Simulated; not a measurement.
# In2Te5 (layers cut from the bulk crystal): the gap up the ladder of methods

Wanted: a ladder of band gaps for In2Te5 (layers cut from the bulk crystal), cheapest first.

Calculated with an electronic-structure code; density functionals, hybrids and G0W0, plane waves, PAW.

### Step 1. Starting point

The cell holds 7 atoms: 5 Te and 2 In. Cell: a = 4.229 Å, b = 8.282 Å, c = 31.500 Å, α = 90.0°, β = 90.0°, γ = 75.6°. It derives from In2Te5. Vacuum lies along c.

The structure was relaxed with PBEsol-D3(BJ). At the settings of the band run the largest force is still 0.07 eV/Å. The runs that relaxed it are not among those shown. Spin-orbit coupling is left out unless a step names it. The Coulomb interaction is cut off across the vacuum.

### Step 2. PBEsol on the 6×2×1 mesh

The cheap functional maps the bands first; the places of the edges decide which points the dearer methods must see.

This step: DFT, PBEsol, plane waves, PAW; PAW set soft_1.

input.yaml

```yaml
crystal:
  lattice:
    - [4.228487683, -0.0116396108, 0.0]
    - [2.0885094771, 8.0144874126, 0.0]
    - [0.0, 0.0, 31.5]
  atoms:
    - { symbol: Te, position: [0.7840247173, 0.4488648215, 0.4339600375] }
    - { symbol: Te, position: [0.0182698143, 0.9879904907, 0.4453697112] }
    - { symbol: In, position: [0.6253592229, 0.7675202704, 0.4641463237] }
    - { symbol: Te, position: [0.31490829, 0.3883867409, 0.4999985192] }
    - { symbol: In, position: [0.0046794644, 0.0093588637, 0.535814166] }
    - { symbol: Te, position: [0.6116453762, 0.7889277517, 0.5545930285] }
    - { symbol: Te, position: [0.8456464348, 0.3279362512, 0.5660399625] }
  periodic: [true, true, false]
kpoints:
  mp_grid: { grid: [6, 2, 1] }
  band_path:
    path: [[0, 0, 0], [0.5, 0, 0], [0.5, 0.5, 0], [0, 0.5, 0], [0, 0, 0]]
    npoints: 10
hamiltonian:
  xc: pbesol
  pseudopotentials: { kind: paw, paw: { folder: soft_1 }, xc_functional: pbe }
scf:
  occupations: { method: fermi_dirac, width: 0.02 }
  n_extra_bands: 6
output:
  eigenvalues: true
  forces: true
  stress: true
  write_density: true
  write_potential: true
  elf: true
  volumetric_format: npy
```

Started as:

```bash
$ dft run input.yaml --threads 8 --pin off --max-ram 17510MiB --backend cpu --events-out ev --progress --plain --runs-dir out
```

Numbers of over 12 decimals in the logs are rounded to 6 here.

Log:

```text
scf.n_extra_bands = 6 over 53 filled bands (N_el = 106.0): the run solves 59 bands
Engine: dft, aarch64-unknown-linux-gnu
Pseudopotentials: kind: paw
Pseudopotential: Te, paw, valence charge 16, recommended cutoff 420 eV (normal), soft_1/Te.paw
Pseudopotential: In, paw, valence charge 13, recommended cutoff 420 eV (normal), soft_1/In.paw
Functional definition: PBEsol
  exchange = pbesol_x
  correlation = pbesol_c
Crystal: 7 atoms, lattice volume = 1068.274 Å³
Basis set: ecut = 420 eV, 20775 PW (Γ), exchange–correlation on 60×120×432 points (8 copies of the dense FFT grid, shifted against one another)
Bands: 59, of which v1, the nominal top of the filled ones, is band 53 counted from 1 (52 counted from 0)
Symmetry: 1 space group operations
Space group: P1 (ITA 1), of the structure as read, at distance tolerance 1.0e-4 Å
k-points: 8 of 12 (time reversal used)
Non-local potential: Te, projectors of the file, l = 0: 2, l = 1: 2, l = 2: 2, l = 3: 1
Non-local potential: In, projectors of the file, l = 0: 2, l = 1: 2, l = 2: 2, l = 3: 1
PAW form: soft (Blöchl's): semilocal exchange-correlation on the pseudo side does not see the compensation charge
PAW frozen core: Te, regenerated for the run's functional, and the local potential with it (the file was generated under x = pbe(κ = 0.804, μ = 0.219515), c = pbe(β = 0.066725))
PAW frozen core: In, regenerated for the run's functional, and the local potential with it (the file was generated under x = pbe(κ = 0.804, μ = 0.219515), c = pbe(β = 0.066725))
PAW one-centre angular grid: Te, 590 points (default); XC on 64 Gauss nodes
PAW one-centre angular grid: In, 590 points (default); XC on 64 Gauss nodes
Initial density: superposition of atomic densities (neutral atoms: chi_scale 0, normalization atom)
Initial wavefunctions: pseudopotential atomic-orbital guess
Functional: x = pbesol(κ = 0.804, μ = 0.123457), c = pbesol(β = 0.046)
iter 1 solved again at ethr=1.18e-3 eV; its pass at ethr=3.10e-3 eV (dr2=1.25e0 eV) is discarded
SCF iter   1: F=—  HF=-45560.276752 eV  |F-HF|=—  |Δ(HF+E_count)|=         —  Δρ=9.37e-3  dr2=1.24e0  ethr=1.18e-3  ⟨swp⟩=2.0  Hψ=3324  notcnv=0
preconditioner: auto → Resta (q_TF=auto, 1.856 Å⁻¹)  ε∞=1.7  [insulator: Δε(μ)=1.208 eV  Ē_g=10.524 eV  σ=0.020 eV  W_gap=1.00  n_scr=114 (ndim 8)  ℏωp=8.5 eV  f_vac=0.747  D(μ)=0.00/eV (n_scr^D=0)  ε∞_Penn≈1.7  vacuum switching on, ρ_ref=8.0e-3 e/Å³]
SCF iter   2: F=—  HF=-45559.951235 eV  |F-HF|=—  |Δ(HF+E_count)|=   3.26e-1  Δρ=4.77e-3  dr2=1.88e-1  ethr=1.17e-3  ⟨swp⟩=3.6  Hψ=856  notcnv=0
SCF iter   3: F=—  HF=-45559.931581 eV  |F-HF|=—  |Δ(HF+E_count)|=   1.97e-2  Δρ=1.41e-3  dr2=3.52e-2  ethr=1.77e-4  ⟨swp⟩=3.6  Hψ=947  notcnv=0
SCF iter   4: F=—  HF=-45559.926276 eV  |F-HF|=—  |Δ(HF+E_count)|=   5.31e-3  Δρ=4.27e-4  dr2=5.44e-3  ethr=3.32e-5  ⟨swp⟩=4.4  Hψ=1070  notcnv=0  defer=3
SCF iter   5: F=—  HF=-45559.925875 eV  |F-HF|=—  |Δ(HF+E_count)|=   4.01e-4  Δρ=2.14e-4  dr2=4.18e-3  ethr=5.13e-6  ⟨swp⟩=2.5  Hψ=758  notcnv=0  defer=12
SCF iter   6: F=—  HF=-45559.925767 eV  |F-HF|=—  |Δ(HF+E_count)|=   1.08e-4  Δρ=1.53e-4  dr2=1.80e-3  ethr=3.95e-6  ⟨swp⟩=2.1  Hψ=583  notcnv=0  defer=12
SCF iter   7: F=—  HF=-45559.925716 eV  |F-HF|=—  |Δ(HF+E_count)|=   5.14e-5  Δρ=7.63e-5  dr2=3.59e-4  ethr=1.70e-6  ⟨swp⟩=1.6  Hψ=482  notcnv=0  defer=12
SCF iter   8: F=—  HF=-45559.925731 eV  |F-HF|=—  |Δ(HF+E_count)|=   1.49e-5  Δρ=2.18e-5  dr2=1.21e-5  ethr=3.39e-7  ⟨swp⟩=2.5  Hψ=542  notcnv=0  defer=12
SCF iter   9: F=—  HF=-45559.925829 eV  |F-HF|=—  |Δ(HF+E_count)|=   9.80e-5  Δρ=9.27e-6  dr2=1.63e-6  ethr=1.14e-8  ⟨swp⟩=3.5  Hψ=969  notcnv=0  defer=12
SCF iter  10: F=—  HF=-45559.925829 eV  |F-HF|=—  |Δ(HF+E_count)|=   6.62e-7  Δρ=4.35e-6  dr2=8.45e-7  ethr=1.54e-9  ⟨swp⟩=2.9  Hψ=887  notcnv=0  defer=12
SCF iter  11: F=-45559.925829 eV  HF=-45559.925829 eV  |F-HF|=1.88e-8  |Δ(HF+E_count)|=   3.12e-8  Δρ=1.34e-6  dr2=3.93e-8  ethr=9.43e-11  ⟨swp⟩=20.2  Hψ=4909  notcnv=0
SCF 1 converged in 11 iterations: F = -45559.925829 eV  dr2 = 3.93e-8
[...]
NSCF: frozen V_eff on 41 k-points
WARN: The output density's exchange-correlation potential varies sharply where the density is thin. Do not read a vacuum level from v_tot or v_xc, or from such a field of the output density. On a cell that repeats whose density bears no net charge and no dipole along the vacuum's axis use v_es (v_loc + v_h of the components); under efield.dipole_correction with no amplitude use v_es + v_field, which holds any externa [...]
SCF converged after 11 iterations
Free energy (F): -45559.925829 eV
Harris-Foulkes:  -45559.925829 eV  (|F-HF|=1.88e-8)
Internal energy: -45559.925829 eV  (E = F + TS)
E sigma→0 (E₀):  -45559.925829 eV
Fermi energy:    -4.397132 eV
--- Per-component energies (eV) ---
  E_band       = -2798.589102
  E_kinetic    = 1300.544787
  E_local      = -189753.034691  (includes V_loc(G=0)·N_el)
  E_nonlocal   = 997.480461
  E_hartree    = 93938.042481
  E_xc         = -890.586828
  E_vxc        = -687.905214  (∫ρ·V_xc dr)
  E_paw        = -31241.550264  (= ΣΔE_a)
  E_vpaw       = -2531.730839  (= ΣTr[D̂ρ^β])
  E_aug_tail   = 0.000681  (compensation charges beyond the density's cutoff)
  E_ewald      = 80086.831680
  E_core_change = 2.345863  (= ΣΔE_core)
  E_smearing   = -0.000000  (= −TS)
  E_closure    = -0.000000  (closes the sum)
  Σ components = -45559.925829   (vs F -45559.925829, Δ=0.00e0)
--- Forces (eV/Å), atoms counted from 1 ---
  atom   1  Te    -0.00034480     0.00336786    -0.06920640
  atom   2  Te     0.00124017     0.00028235    -0.05387384
  atom   3  In    -0.00118387    -0.00645386    -0.02991321
  atom   4  Te    -0.00002164     0.00100074     0.00015625
  atom   5  In    -0.00050770     0.00655864     0.03020463
  atom   6  Te     0.00014743    -0.00201018     0.05373020
  atom   7  Te     0.00066920    -0.00272145     0.06890206
  max |Σ_I F_I| component: 2.41e-5 eV/Å
--- 2D stress c σ (N/m, compression-positive) ---
        0.814520       0.001549       0.000000
        0.001549       0.821396       0.000000
        0.000000       0.000000       0.000000
  P = ½ c Tr σ = 0.8180 N/m
--- Band table (eV; the first three rows and the last of 8) ---
  k-point 0: bands = [... 49 lower, -5.6355, -5.4832, -5.4733, -5.1966, -3.8617, -3.5802, -3.4413, -2.8620, ... 2 higher]
  k-point 1: bands = [... 49 lower, -5.8850, -5.7578, -5.2278, -4.9325, -3.5723, -3.3150, -2.8750, -2.3210, ... 2 higher]
  k-point 2: bands = [... 49 lower, -6.1008, -5.7611, -5.1459, -5.1151, -3.4579, -3.2584, -2.9768, -2.5830, ... 2 higher]
  k-point 7: bands = [... 49 lower, -6.4896, -6.0366, -5.9715, -5.8045, -3.4044, -2.9775, -2.7234, -2.1047, ... 2 higher]
```

It took 29 s on 8 threads of Arm Neoverse V1, shared host; peak memory 3.7 GiB.

This step gave:

```yaml
filled_bands: 53
gap: 1.071 eV
valence_top_at: Y
conduction_bottom_at: Γ
least_direct_gap: 1.335 eV
cell_height: 31.50 Å
thickness_between_outer_atoms: 4.161 Å
ionisation_potential_top_face: 4.933 eV
electron_affinity_top_face: 3.862 eV
```

The gap is indirect, with the least direct gap 0.26 eV higher.

### Step 3. PBEsol+SOC on the 6×2×1 mesh

Spin-orbit coupling can split or shift the edges; a non-collinear run measures by how much.

This step: DFT, PBEsol with spin-orbit coupling, plane waves, PAW; PAW set soft_1.

Edit input.yaml of step 2 so:

```diff
@@ -17,10 +17,13 @@
   band_path:
-    path: [[0, 0, 0], [0.5, 0, 0], [0.5, 0.5, 0], [0, 0.5, 0], [0, 0, 0]]
-    npoints: 10
+    path: [[0.0, 0.0, 0.0], [0.5, 0.0, 0.0], [0.5, 0.5, 0.0], [0.0, 0.5, 0.0]]
+    npoints: 1
 hamiltonian:
   xc: pbesol
-  pseudopotentials: { kind: paw, paw: { folder: soft_1 }, xc_functional: pbe }
+  pseudopotentials: { kind: paw_fr, paw: { folder: soft_1 }, xc_functional: pbe }
 scf:
   occupations: { method: fermi_dirac, width: 0.02 }
-  n_extra_bands: 6
+  n_extra_bands: 12
+magnetization:
+  noncollinear: true
+  spin_orbit: true
 output:
@@ -29,5 +32 @@
   stress: true
-  write_density: true
-  write_potential: true
-  elf: true
-  volumetric_format: npy
```

Log:

```text
[...]
non-collinear run that drives no moment, with spin-orbit: no starting moment large enough to seed its density (crystal.atoms[].spin), no starting occupations that ask for one, no magnetisation constraint and no magnetic field, so the semilocal B_xc is pinned to zero
Crystal: 7 atoms, lattice volume = 1068.274 Å³
Basis set: ecut = 420 eV, 20775 PW (Γ), exchange–correlation on 60×120×432 points (8 copies of the dense FFT grid, shifted against one another)
Bands: 118, of which v1, the nominal top of the filled ones, is band 106 counted from 1 (105 counted from 0)
Symmetry: 1 space group operations + 1 with time reversal
[...]
k-points: 8 of 12 (time reversal used)
Projection manifold: j_resolved (fully-relativistic pseudo-atomic orbitals)
[...]
atom   3  In    -0.00122274    -0.00792747    -0.03359042
  atom   4  Te     0.00000803     0.00089675     0.00028908
  atom   5  In    -0.00045044     0.00805539     0.03380263
  atom   6  Te    -0.00067154    -0.01975747     0.06786881
  atom   7  Te     0.00100932    -0.00091895     0.12038619
  max |Σ_I F_I| component: 5.48e-5 eV/Å
--- 2D stress c σ (N/m, compression-positive) ---
        0.920254      -0.000019       0.000000
       -0.000019       0.886092       0.000000
        0.000000       0.000000       0.000000
  P = ½ c Tr σ = 0.9032 N/m
--- Band table (eV; the first three rows and the last of 8) ---
  k-point 0: bands = [... 102 lower, -5.2330, -5.2330, -5.1098, -5.1098, -3.8775, -3.8775, -3.5580, -3.5580, ... 8 higher]
  k-point 1: bands = [... 102 lower, -5.1042, -5.1042, -4.8967, -4.8967, -3.6858, -3.6858, -3.3118, -3.3118, ... 8 higher]
  k-point 2: bands = [... 102 lower, -5.2200, -5.2194, -5.0121, -5.0115, -3.4748, -3.4744, -3.2642, -3.2640, ... 8 higher]
  k-point 7: bands = [... 102 lower, -6.0167, -6.0167, -5.6428, -5.6428, -3.3932, -3.3932, -3.0200, -3.0200, ... 8 higher]
[key lines of the parts left out:]
SCF converged after 11 iterations
Magnetization: |M| = 0.0000 μB,  M = (+0.0000, +0.0000, +0.0000) μB
Free energy (F): -45576.954366 eV
Fermi energy:    -4.387019 eV
```

Run time: 2 min. Hardware: 8 threads; peak memory 12 GiB; 15 min of CPU time.

This step gave:

```yaml
gap: 1.019 eV
valence_top_at: Y
conduction_bottom_at: Γ
least_direct_gap: 1.211 eV
cell_height: 31.50 Å
thickness_between_outer_atoms: 4.161 Å
ionisation_potential_top_face: 4.897 eV
electron_affinity_top_face: 3.878 eV
```

The gap stands −0.05 eV against PBEsol.

### Step 4. HSE06 on the 4×2×1 mesh

The screened hybrid is the usual rung above semilocal functionals: a quarter of exact exchange, cut off beyond a few ångström.

This step: DFT, HSE06, plane waves, PAW; PAW set soft_1.

Edit input.yaml of step 3 so:

```diff
@@ -15,3 +15,3 @@
 kpoints:
-  mp_grid: { grid: [6, 2, 1] }
+  mp_grid: { grid: [4, 2, 1] }
   band_path:
@@ -20,13 +20,12 @@
 hamiltonian:
-  xc: pbesol
-  pseudopotentials: { kind: paw_fr, paw: { folder: soft_1 }, xc_functional: pbe }
+  xc: hse06
+  pseudopotentials: { kind: paw, paw: { folder: soft_1 } }
 scf:
-  occupations: { method: fermi_dirac, width: 0.02 }
-  n_extra_bands: 12
-magnetization:
-  noncollinear: true
-  spin_orbit: true
+  occupations: { method: fixed }
+  n_extra_bands: 6
 output:
   eigenvalues: true
-  forces: true
-  stress: true
+  write_density: true
+  write_potential: true
+  elf: true
+  volumetric_format: npy
```

Log:

```text
[...]
davidson cushion auto → on  (no smearing: the cushion is to keep the highest requested band from converging to the state above it; pin scf.eigensolver.cushion to override)
Crystal: 7 atoms, lattice volume = 1068.274 Å³
Basis set: ecut = 420 eV, 20775 PW (Γ)
Bands: 59, of which v1, the nominal top of the filled ones, is band 53 counted from 1 (52 counted from 0)
[... 1 set-up line as in the run before ...]
[...]
k-points: 6 of 8 (time reversal used)
[...]
k-point 0: bands = [... 49 lower, -6.0941, -5.8439, -5.7813, -5.5968, -3.6304, -3.1818, -3.1626, -2.6440, ... 2 higher]
  k-point 1: bands = [... 49 lower, -6.3332, -6.0888, -5.5977, -5.4078, -3.3285, -2.9842, -2.6603, -2.0030, ... 2 higher]
  k-point 2: bands = [... 49 lower, -6.5936, -6.2783, -5.8470, -5.5287, -2.9317, -2.7759, -2.3808, -2.0052, ... 2 higher]
  k-point 5: bands = [... 49 lower, -6.9231, -6.6421, -6.3539, -6.1904, -3.0796, -2.6696, -2.4177, -1.7546, ... 2 higher]
  the weakly bound empty levels are not read free of the cell's end (exact_exchange)
[key lines of the parts left out:]
Free energy (F): -46127.566644 eV
Fermi energy:    -5.407759 eV
```

Elapsed: 4.2 min, on 8 threads; peak memory 3.4 GiB.

Numbers from this step:

- gap: 1.777 eV
- valence top at: Y
- conduction bottom at: Γ
- least direct gap: 1.966 eV
- ionisation potential (top face): 5.408 eV
- electron affinity (top face): 3.631 eV

The gap stands +0.71 eV against PBEsol.

### Step 5. G0W0@PBEsol, 4×2×1 mesh, 857 empty bands, screening to 50 eV, PAW set soft_1 files

Now the one-shot GW correction: screening in the RPA, then the self-energy of the levels asked for. This step takes PAW set soft_1 files.

This step: G0W0 on PBEsol, plane waves, PAW; PAW set soft_1.

Edit input.yaml of step 4 so:

```diff
@@ -16,16 +16,13 @@
   mp_grid: { grid: [4, 2, 1] }
-  band_path:
-    path: [[0.0, 0.0, 0.0], [0.5, 0.0, 0.0], [0.5, 0.5, 0.0], [0.0, 0.5, 0.0]]
-    npoints: 1
 hamiltonian:
-  xc: hse06
-  pseudopotentials: { kind: paw, paw: { folder: soft_1 } }
+  xc: pbesol
+  pseudopotentials: { kind: paw, paw: { folder: soft_1 }, xc_functional: pbe }
 scf:
   occupations: { method: fixed }
-  n_extra_bands: 6
-output:
-  eigenvalues: true
-  write_density: true
-  write_potential: true
-  elf: true
-  volumetric_format: npy
+  convergence: { dr2_threshold: 1.0e-10 }
+gw:
+  n_empty_bands: 857
+  ecut_chi: 50.0
+  qp_bands: [v2, c2]
+  qp_kpoints: band_edges
+  screening: { model: contour_deformation }
```

Log:

```text
[...]
Crystal: 7 atoms, lattice volume = 1068.274 Å³
Basis set: ecut = 420 eV, 20775 PW (Γ)
Bands: 64, of which v1, the nominal top of the filled ones, is band 53 counted from 1 (52 counted from 0)
[... 1 set-up line as in the run before ...]
[...]
k-points: 6 of 8 (time reversal used)
[...]
1    55     -3.2909    -9.2503    -3.2510   -13.1483  0.7344    -2.6247    -2.6440  root
[...]
5    52     -5.9436   -14.8895     1.4912   -13.1948  0.6952    -6.1490    -6.1471  root
     5    53     -5.7875   -14.8935     1.3863   -13.2994  0.7033    -5.9972    -5.9954  root
     5    54     -3.3811    -8.9980    -3.1709   -12.7643  0.7342    -2.7711    -2.7858  root
     5    55     -2.9526    -9.3776    -3.0643   -13.0369  0.7271    -2.3411    -2.3576  root
[key lines of the parts left out:]
SCF converged after 14 iterations
Free energy (F): -45559.877808 eV
Fermi energy:    -4.916442 eV
```

Run time: 14 min. Hardware: 8 threads; peak memory 12 GiB; 1.6 h of CPU time.

Numbers from this step:

- bands summed: 910
- plane waves in the screening matrix: 875
- G0W0 gap on the mesh: 1.873 eV
- k of the valence top: 0, -0.5, 0
- k of the conduction bottom: 0, 0, 0
- starting gap on the mesh: 1.075 eV
- least direct G0W0 gap on the computed points: 2.099 eV

The gap on the mesh goes from 1.07 eV to 1.87 eV, a correction of +0.80 eV. Between the two edge states, bare exchange in place of the xc potential would open the gap by 5.07 eV, and correlation takes back 4.27 eV.

### Step 6. Gap and cost by level

Times are wall times on 8 threads of Arm Neoverse V1, shared host, good to a factor of about two. G0W0 rows are gaps on the mesh, lowered by the amount that the mesh misses the start's edges, a rough step that assumes the same correction there, and left as they are where G0W0 moved an edge. Each GW time includes its own self-consistent start, and the row with a band path holds that path's cost.

| level | mesh | empty bands, cutoff | gap (eV) | least direct gap (eV) | time |
| --- | --- | --- | --- | --- | --- |
| PBEsol | 6×2×1 | - | 1.07 | 1.33 | 29 s |
| PBEsol+SOC | 6×2×1 | - | 1.02 | 1.21 | 2 min |
| HSE06 | 4×2×1 | - | 1.78 | 1.97 | 4.2 min |
| G0W0@PBEsol | 4×2×1 | 857, 50 eV | 1.87 | - | 14 min |

### Step 7. Summary of results

```
PBEsol           : 1.07 eV
PBEsol+SOC       : 1.02 eV
HSE06            : 1.78 eV
G0W0@PBEsol      : 1.87 eV (910 bands)
how G0W0 is read : gap on the mesh, lowered by the amount that the mesh misses the start's edges, a rough step that assumes the same correction there
known limits     : not at the basis limit; coarse mesh for a sheet; no spin-orbit coupling
```

The lowest rung within 0.25 eV of G0W0@PBEsol is HSE06 (1.78 eV). Of the functionals, HSE06 lies nearest G0W0@PBEsol (−0.10 eV), at 0.30 times its time. Spin-orbit coupling changes the PBEsol gap by −0.05 eV; only rows marked SOC hold it. Bands and cutoff are finite, so the gap is not at the basis limit. The miss can reach some tenths of an eV and take either sign; the mesh is an error of its own. The mesh in the plane is coarse for a sheet; gap and any exciton binding can still move on denser ones.

[Paths, hosts, dates, memory and timing lines, banners, echoed tables and standing remarks are left out of the program output.]

[Logs are printed without paths, hosts, clocks, repeated set-up lines and the standing remarks that a program may print on its own settings, such as how far it seeks lower states.]

[Runs of the session that timed out or met a known fault of the program may be left out.]

[Cells called generated may have been cut or substituted from an entry of the Crystallography Open Database or the Materials Project.]

[Hosts, paths, dates, database ids (printed as entryN), source tags and the programs' standing remarks are cut or masked in the printed files.]
